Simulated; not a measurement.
# PbS (Galena, Fm-3m): in-plane stress against strain, fitted and tested on a withheld row

The database entry behind the starting cell differs from later determinations by our own check (about 0.1 % short), so it need not match the best structure at ambient conditions.

System: PbS (Galena, Fm-3m), 1 S and 1 Pb in the cell. From the study “PbS (Galena, Fm-3m) under biaxial strain in the (001) plane”.

Method: DFT LDA, scalar-relativistic, plane waves, PAW; PAW set soft_1. Settings shared by all rows: cutoff 420 eV. Spin-orbit coupling is left out, which can matter for the heavy elements here. The PAW files were made for PBE; the program adapts parts of them to the functional of the run, but their partial waves stay those of PBE, an approximation that was not tested in this session. Only the zone centre was solved, so an instability at another wavevector cannot show here.

Stress is positive in compression; energies are extrapolated to zero smearing, and E0 is that at rest; imaginary frequencies occur in the series; the edges not held and the atoms are relaxed in each cell.

Computed values, one withheld:

| strain (%) | in-plane stress (GPa) |
| --- | --- |
| -4 | 9.05 |
| -3 | 6.34 |
| -2 | ? |
| -1 | 1.83 |
| 0 | 0.00 |
| 1 | -1.65 |
| 2 | -3.08 |
| 3 | -4.33 |
| 4 | -5.40 |

**Question.** Fit the rows given and predict the in-plane stress at strain = -2 %.

**Law.** Hooke's law makes the stress proportional to the strain at first, and higher-order elasticity bends the line, so a cubic is fitted; stress is positive in compression. In symbols, σ = c0 + c1 x + c2 x² + c3 x³, x in %, with in-plane stress in GPa.

**Fit.** Least squares on 8 rows gives c0 = -0.020258, c1 = -1.7412, c2 = 0.11495 and c3 = -0.0040739.

| strain (%) | computed | fit | computed − fit |
| --- | --- | --- | --- |
| -4 | 9.05 | 9.044 | 0.006 |
| -3 | 6.34 | 6.348 | -0.008 |
| -1 | 1.83 | 1.840 | -0.010 |
| 0 | 0.00 | -0.020 | 0.020 |
| 1 | -1.65 | -1.651 | 0.001 |
| 2 | -3.08 | -3.075 | -0.005 |
| 3 | -4.33 | -4.319 | -0.011 |
| 4 | -5.40 | -5.407 | 0.007 |

The slope at zero strain gives a biaxial modulus of −100 c1 = 174 GPa in the (001) plane.

**Prediction.** At strain = -2 % the law predicts 3.955 GPa. The computed value is 3.94 GPa, 0.015 below the prediction (0.4 % of it). The row lies between fitted rows, so this is an interpolation. The miss is 1.5 times the rms residual of the fit, 0.010.

Measured cost of this study's runs, whether or not they are used above (LDA, PbS, 2 atoms, cutoff 420 eV), all on 4 threads of Intel Xeon at 2.50GHz (Skylake/Cascade Lake), shared host:

| run | k-mesh | runs | wall time |
| --- | --- | --- | --- |
| cell relaxation | 10×10×10 | 1 | 14 s |
| cell relaxation | 12×12×12 | 9 | 9.3 to 23 s each |
| DFPT phonons | 12×12×12 | 9 | 28 to 58 s each |

[Hosts, paths, dates, database ids (printed as entryN), source tags and the programs' standing remarks are cut or masked in the printed files.]
